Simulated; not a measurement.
# MgCl2 (model structure): convergence and level of theory in optics

Settings are changed, step by step, from a base run on MgCl2 (model structure). The cell was made here by substitution or stacking, whether or not such a phase is known.

Program: an electronic-structure code. Level of theory: DFT, PBE, plane-wave PAW, default files, scalar-relativistic, independent-particle optical response without local fields. Results are calculated unless marked as measured.

**1. Set-up**

The cell holds 3 atoms: 2 Cl and 1 Mg. Its edges and angles: a = 3.828 Å, b = 3.828 Å, c = 29.503 Å, α = 90.0°, β = 90.0°, γ = 60.2°. All Cd replaced by Mg in a single layer of CdCl2. Vacuum lies along c. The height across the vacuum is the one that the program set for its solve, not the one typed.

**2. Relaxation**

The structure was built or cut out here, so it is relaxed before any spectrum is computed.

This step: DFT, PBE, plane-wave PAW, default files, scalar-relativistic, relaxation.

File input.yaml:

```yaml
crystal:
  lattice:
    - [3.82796419, 0.0, 0.0]
    - [1.9011766, 3.32215699, 0.0]
    - [0.0, 0.0, 18.87396684]
  atoms:
    - { symbol: Cl, position: [0.0, 0.0, 0.57554503] }
    - { symbol: Cl, position: [0.33434183, 0.33098603, 0.42445497] }
    - { symbol: Mg, position: [0.66717091, 0.66549302, 0.5] }
  periodic: [true, true, false]
kpoints:
  mp_grid: { grid: [7, 7, 1] }
scf:
  occupations: { method: fermi_dirac, width: 0.05 }
hamiltonian:
  xc: pbe
  pseudopotentials: { kind: paw }
output:
  forces: true
  stress: true
relax:
  f_tol: 0.02
  max_steps: 50
  cell: {}
```

Launch:

```
dft run input.yaml --threads 4 --pin off --max-ram 8192MiB --backend cpu --events-out ev --progress --plain --runs-dir out
```

Numbers of over 12 decimals in the logs are rounded to 6 here.

The program printed:

```text
[...]
F+E_penalty+E_count = -4088.40671649 eV   max|allowed force component| = 1.244e-3 eV/Å   (the final SCF, on the basis selected at the relaxed cell)
  cell:  # Å, volume = 345.3481 Å³
    - [3.676320, 0.00672915, 0]
    - [1.831702, 3.187349, 0]
    - [0, 0, 29.503338]
  atoms:
    - { symbol: Cl, position: [0.000471015, -0.00120909, 0.366373] }
    - { symbol: Cl, position: [0.333871, 0.332195, 0.273350] }
    - { symbol: Mg, position: [0.667171, 0.665493, 0.319862] }
[key lines of the parts left out:]
SCF converged after 6 iterations
Free energy (F): -4088.406716 eV
Fermi energy:    -5.256870 eV
P = ½ c Tr σ = -0.0338 N/m
```

The job ended after 6.8 s (4 threads of AMD EPYC 9R14 (Zen 4), shared host; peak memory 0.7 GiB; 25 s of CPU time).

With the open boundary the program solves in a cell lengthened to 29.5 Å along the normal; volumes below are of that cell.

Step by step:

| step | energy less that of the first step (eV) | largest force component (eV/Å) | volume (Å³) |
| --- | --- | --- | --- |
| 1 | 0.0000 | 0.6038 | 375.20 |
| 2 | -0.0769 | 0.3244 | 367.68 |
| 3 | -0.1121 | 0.0224 | 360.04 |
| 4 | -0.1269 | 0.0165 | 348.83 |
| 5 | -0.1280 | 0.0013 | 345.35 |
| 6* | -0.1279 | 0.0012 | 345.35 |

Relaxation steps marked * repeat the geometry before them on a plane-wave basis chosen anew for their cell, so energy and pressure can jump there.

The run keeps the 2 symmetry operations that it works with, so distortions that break them were not tested.

| cell as run | before | after | change |
| --- | --- | --- | --- |
| a (Å) | 3.828 | 3.676 | -4.0 % |
| b (Å) | 3.828 | 3.676 | -4.0 % |
| γ (°) | 60.22 | 60.01 | -0.3 % |

The atoms that moved most (Å, along periodic axes as changes of fractional coordinates times the final cell, across vacuum about the mean position):

| atom | dx | dy | dz | length |
| --- | --- | --- | --- | --- |
| Cl2 | 0.000 | 0.004 | 0.054 | 0.054 |
| Cl1 | 0.000 | -0.004 | -0.054 | 0.054 |

The relaxed structure:

```
Cl Mg
1.0
     3.67632    0.00673    0.00000
     1.83170    3.18735    0.00000
     0.00000    0.00000   29.50334
Cl Mg
2 1
Direct
  0.00047 0.99879 0.36637
  0.33387 0.33220 0.27335
  0.66717 0.66549 0.31986
```

The relaxation ends with a largest force component of 0.0012 eV/Å.

**3. Spectrum**

With the density converged, the vertical transitions are summed over the zone.

This step: DFT, PBE, plane-wave PAW, default files, scalar-relativistic, independent-particle optical response without local fields.

File input.yaml:

```yaml
crystal:
  lattice:
    - [3.676319877, 0.0067291481, 0.0]
    - [1.8317017251, 3.1873492159, 0.0]
    - [0.0, 0.0, 17.74]
  atoms:
    - { symbol: Cl, position: [0.0004710146, -0.0012090909, 0.5773531646] }
    - { symbol: Cl, position: [0.3338708121, 0.3321951243, 0.4226468354] }
    - { symbol: Mg, position: [0.6671709133, 0.6654930167, 0.5] }
kpoints:
  mp_grid: { grid: [7, 7, 1] }
scf:
  occupations: { method: fixed }
hamiltonian:
  xc: pbe
  pseudopotentials: { kind: paw }
output:
  optics:
    e_range: [0, 15]
    de: 0.05
    sigma: 0.15
    nscf_kmesh: { grid: [18, 18, 1] }
    bands: { spectra_wanted_up_to: 15 }
```

The program printed:

```text
[...]
Crystal: 3 atoms, lattice volume = 207.654 Å³
Basis set: ecut = 420 eV, 4075 PW (Γ)
Bands: 16, of which v1, the nominal top of the filled ones, is band 12 counted from 1 (11 counted from 0)
[...]
k-points: 25 of 49
[...]
SCF 1 converged in 8 iterations: F = -4088.406739 eV  dr2 = 1.72e-12
[...]
SCF converged after 8 iterations
Free energy (F): -4088.406739 eV
[...]
Fermi energy:    -5.019071 eV
[...]
(head of the table of spectra)
# eps_inf(xx yy zz) = 1.742803 1.742801 1.683177
# eps_inf_bands = all
# eps_inf_summed_bands(xx yy zz) = 1.730097 1.730095 1.670332
# eps_inf_completed(xx yy zz) = 1.742803 1.742801 1.683177
# k_sum = mesh_cells
# eps2_relative_error = 0.0085
# eps_inf_relative_error = 0.0041
# f_sum_n_eff(xx yy zz) = 13.097895 13.097393 13.057209 of n_electrons = 24.000000
# f_sum_n_eff_momentum_only(xx yy zz) = 16.921280 16.921076 16.871751
# n_bands = 45
# n_bands_set_by = photon_energy
# valid_up_to_ev = 19.550508
# evaluated_top_ev = 97.050000
# all_electron_strengths = true
# band_completion = completed
# lanczos_steps = 8
# wanted_up_to_ev = 15.000000
# change_inside_cells = 0.0004 (estimated)
```

Elapsed: 34 s, on 4 threads; peak memory 2.2 GiB; 2.1 min of CPU time.

Numbers from this step:

- static polarisability along x: 1.049 Å
- onset (0.5 % absorbance, or the direct gap if higher): 5.974 eV
- strongest absorbance peak: 11.12 eV
- peak absorbance: 19.55 %
- least direct gap on the mesh: 5.974 eV
- bands summed: 45
- spectra valid up to: 19.55 eV
- program's estimate of the k-sum error in Im epsilon: 0.85 %
- electrons in the f-sum: 13.10

The absorbance of the free sheet, E ∥ x or y has structure finer than the step of the table below, so its rows give means over 0.5 eV, whole bins alone (the curve runs from 0 to 15 eV). Peaks (eV: height): 8.40: 18.0, 9.90: 15.5, 11.10: 19.5, 13.85: 8.61.

Table of absorbance of the free sheet, E ∥ x or y by photon energy; means over each step:

| photon energy (eV) | absorbance of the free sheet, E ∥ x or y (%) |
| --- | --- |
| 5.0 | 0 |
| 5.5 | 0.00397 |
| 6.0 | 1.31 |
| 6.5 | 2.22 |
| 7.0 | 2.32 |
| 7.5 | 3.97 |
| 8.0 | 12.0 |
| 8.5 | 16.3 |
| 9.0 | 11.5 |
| 9.5 | 12.5 |
| 10.0 | 14.5 |
| 10.5 | 13.5 |
| 11.0 | 17.4 |
| 11.5 | 15.0 |
| 12.0 | 8.16 |
| 12.5 | 7.41 |
| 13.0 | 7.74 |
| 13.5 | 6.60 |
| 14.0 | 6.92 |
| 14.5 | 4.78 |

**4. Sum at the mesh points, 18×18×1**

How good is the plain sum over mesh points?

input.yaml, as its differences from that of step 3:

```diff
@@ -22,2 +22,3 @@
     nscf_kmesh: { grid: [18, 18, 1] }
+    kdotp_interpolation: "off"
     bands: { spectra_wanted_up_to: 15 }
```

The program printed:

```text
[...]
Crystal: 3 atoms, lattice volume = 207.654 Å³
Basis set: ecut = 420 eV, 4075 PW (Γ)
Bands: 16, of which v1, the nominal top of the filled ones, is band 12 counted from 1 (11 counted from 0)
[...]
k-points: 25 of 49
[...]
SCF 1 converged in 8 iterations: F = -4088.406739 eV  dr2 = 1.72e-12
[...]
SCF converged after 8 iterations
Free energy (F): -4088.406739 eV
[...]
Fermi energy:    -5.019071 eV
[...]
(head of the table of spectra)
# eps_inf(xx yy zz) = 1.742835 1.742840 1.683227
# eps_inf_bands = all
# eps_inf_summed_bands(xx yy zz) = 1.730129 1.730134 1.670382
# eps_inf_completed(xx yy zz) = 1.742835 1.742840 1.683227
# k_sum = mesh_points (output.optics.kdotp_interpolation: off)
# eps_inf_relative_error = 0.0015
# f_sum_n_eff(xx yy zz) = 13.097319 13.097448 13.062271 of n_electrons = 24.000000
# f_sum_n_eff_momentum_only(xx yy zz) = 16.923608 16.923636 16.876462
# n_bands = 45
# n_bands_set_by = photon_energy
# valid_up_to_ev = 19.550508
# evaluated_top_ev = 96.900000
# all_electron_strengths = true
# band_completion = completed
# lanczos_steps = 8
# wanted_up_to_ev = 15.000000
```

Run time: 21 s. Hardware: 4 threads; peak memory 1.6 GiB.

The sum runs over mesh points 0.11 Å⁻¹ apart with no interpolation, so peaks are partly noise of the mesh and static values carry its error.

The absorbance of the free sheet has structure finer than the step of the table below, so its rows give means over 0.5 eV, whole bins alone (the curve runs from 0 to 15 eV). Peaks (eV: height): base run 8.40: 18.0, 9.90: 15.5, 11.10: 19.5, 13.85: 8.61; sum at the mesh points, 18×18×1 8.45: 18.2, 9.90: 15.3, 11.10: 19.4, 13.80: 8.56.

The runs together. Table of absorbance of the free sheet by photon energy; means over each step:

| photon energy (eV) | base run (%) | sum at the mesh points, 18×18×1 (%) |
| --- | --- | --- |
| 5.0 | 0 | 0 |
| 5.5 | 0.00397 | 0.00423 |
| 6.0 | 1.31 | 1.30 |
| 6.5 | 2.22 | 2.27 |
| 7.0 | 2.32 | 2.32 |
| 7.5 | 3.97 | 3.90 |
| 8.0 | 12.0 | 12.0 |
| 8.5 | 16.3 | 16.3 |
| 9.0 | 11.5 | 11.5 |
| 9.5 | 12.5 | 12.5 |
| 10.0 | 14.5 | 14.5 |
| 10.5 | 13.5 | 13.4 |
| 11.0 | 17.4 | 17.4 |
| 11.5 | 15.0 | 15.0 |
| 12.0 | 8.16 | 8.09 |
| 12.5 | 7.41 | 7.53 |
| 13.0 | 7.74 | 7.83 |
| 13.5 | 6.60 | 6.53 |
| 14.0 | 6.92 | 6.91 |
| 14.5 | 4.78 | 4.72 |

The static polarisability stays at 1.05 Å and the least direct gap stays at 5.97 eV, in 64 % of the base run's time.

**5. Norm-conserving files**

Norm-conserving potentials need a higher cutoff and treat the core region otherwise than PAW, so they check the potentials.

This step: DFT, PBE, plane waves, norm-conserving files, scalar-relativistic, independent-particle optical response without local fields.

input.yaml, as its differences from that of step 4:

```diff
@@ -15,3 +15,3 @@
   xc: pbe
-  pseudopotentials: { kind: paw }
+  pseudopotentials: { kind: nc }
 output:
@@ -22,3 +22,2 @@
     nscf_kmesh: { grid: [18, 18, 1] }
-    kdotp_interpolation: "off"
     bands: { spectra_wanted_up_to: 15 }
```

The program printed:

```text
[...]
Crystal: 3 atoms, lattice volume = 207.654 Å³
Basis set: ecut = 1142.878222 eV, 18187 PW (Γ)
Bands: 16, of which v1, the nominal top of the filled ones, is band 12 counted from 1 (11 counted from 0)
[...]
k-points: 25 of 49
[...]
SCF 1 converged in 7 iterations: F = -2514.323518 eV  dr2 = 3.88e-8
[...]
SCF converged after 7 iterations
Free energy (F): -2514.323518 eV
[...]
Fermi energy:    -5.022993 eV
[...]
(head of the table of spectra)
# eps_inf(xx yy zz) = 1.746257 1.746258 1.686591
# eps_inf_bands = all
# eps_inf_summed_bands(xx yy zz) = 1.734204 1.734205 1.674259
# eps_inf_completed(xx yy zz) = 1.746257 1.746258 1.686591
# k_sum = mesh_cells
# eps2_relative_error = 0.0085
# eps_inf_relative_error = 0.0041
# f_sum_n_eff(xx yy zz) = 13.281202 13.281001 13.236772 of n_electrons = 24.000000
# f_sum_n_eff_momentum_only(xx yy zz) = 17.135953 17.135575 17.106267
# n_bands = 46
# n_bands_set_by = photon_energy
# valid_up_to_ev = 20.039600
# evaluated_top_ev = 97.300000
# band_completion = completed
# lanczos_steps = 12
# wanted_up_to_ev = 15.000000
# change_inside_cells = 0.0003 (estimated)
```

Run time: 2.7 min. Hardware: 4 threads; peak memory 6.2 GiB; 9.5 min of CPU time.

This step gave:

```
static polarisability along x                         : 1.053 Å
onset (0.5 % absorbance, or the direct gap if higher) : 5.972 eV
peak absorbance                                       : 19.70 %
least direct gap on the mesh                          : 5.972 eV
bands summed                                          : 46
spectra valid up to                                   : 20.04 eV
electrons in the f-sum                                : 13.28
```

The absorbance of the free sheet has structure finer than the step of the table below, so its rows give means over 0.5 eV, whole bins alone (the curve runs from 0 to 15 eV). Peaks (eV: height): base run 8.40: 18.0, 9.90: 15.5, 11.10: 19.5, 13.85: 8.61; norm-conserving files 8.40: 18.0, 9.90: 15.6, 11.10: 19.7, 13.85: 8.71.

The runs together. The absorbance of the free sheet by photon energy; means over each step:

| photon energy (eV) | base run (%) | norm-conserving files (%) |
| --- | --- | --- |
| 5.0 | 0 | 0 |
| 5.5 | 0.00397 | 0.00417 |
| 6.0 | 1.31 | 1.31 |
| 6.5 | 2.22 | 2.21 |
| 7.0 | 2.32 | 2.31 |
| 7.5 | 3.97 | 3.96 |
| 8.0 | 12.0 | 12.0 |
| 8.5 | 16.3 | 16.3 |
| 9.0 | 11.5 | 11.4 |
| 9.5 | 12.5 | 12.5 |
| 10.0 | 14.5 | 14.5 |
| 10.5 | 13.5 | 13.5 |
| 11.0 | 17.4 | 17.5 |
| 11.5 | 15.0 | 15.2 |
| 12.0 | 8.16 | 8.26 |
| 12.5 | 7.41 | 7.45 |
| 13.0 | 7.74 | 7.81 |
| 13.5 | 6.60 | 6.63 |
| 14.0 | 6.92 | 7.04 |
| 14.5 | 4.78 | 4.85 |

The static polarisability stays at 1.05 Å, the least direct gap stays at 5.97 eV, the onset stays at 5.97 eV and the strongest peak stays at 11.1 eV, at 4.9 times the base run's time.

**6. Cost and result**

Times are for 4 threads of AMD EPYC 9R14 (Zen 4), shared host. The runs compared:

| no. | run | static polarisability along x (Å) | least direct gap on the mesh (eV) | time | memory (GiB) |
| --- | --- | --- | --- | --- | --- |
| 1 | spectrum | 1.049 | 5.974 | 34 s | 2.2 |
| 2 | sum at the mesh points, 18×18×1 (k not converged) | 1.049 | 5.974 | 21 s | 1.6 |
| 3 | norm-conserving files | 1.053 | 5.972 | 2.7 min | 6.2 |

**7. What came out**

```
static polarisability along x                         : 1.05 Å
onset (0.5 % absorbance, or the direct gap if higher) : 5.97 eV
strongest absorbance peak                             : 11.1 eV
peak absorbance                                       : 19.6 %
```

In words: The static polarisability changes by under 1 % in “norm-conserving files” and “sum at the mesh points, 18×18×1”. Lines 0.15 eV wide carry a tail of absorption under the direct gap, past the threshold already at 5.88 eV. Excitons and phonon-assisted transitions are missing, and so are local fields; PBE gaps are as a rule too small, which pulls the onset down and the polarisability up. In the base run ε includes the program's bounded estimate of what the bands above those summed add. In the base run the cell is 17.7 Å high, and the in-plane polarisability is (ε − 1) times that height over 4π; a run in another cell uses its own height.

[Logs are printed without paths, hosts, clocks, repeated set-up lines and the standing remarks that a program may print on its own settings, such as how far it seeks lower states.]

[Hosts, paths, dates, database ids (printed as entryN), source tags and the programs' standing remarks are cut or masked in the printed files.]
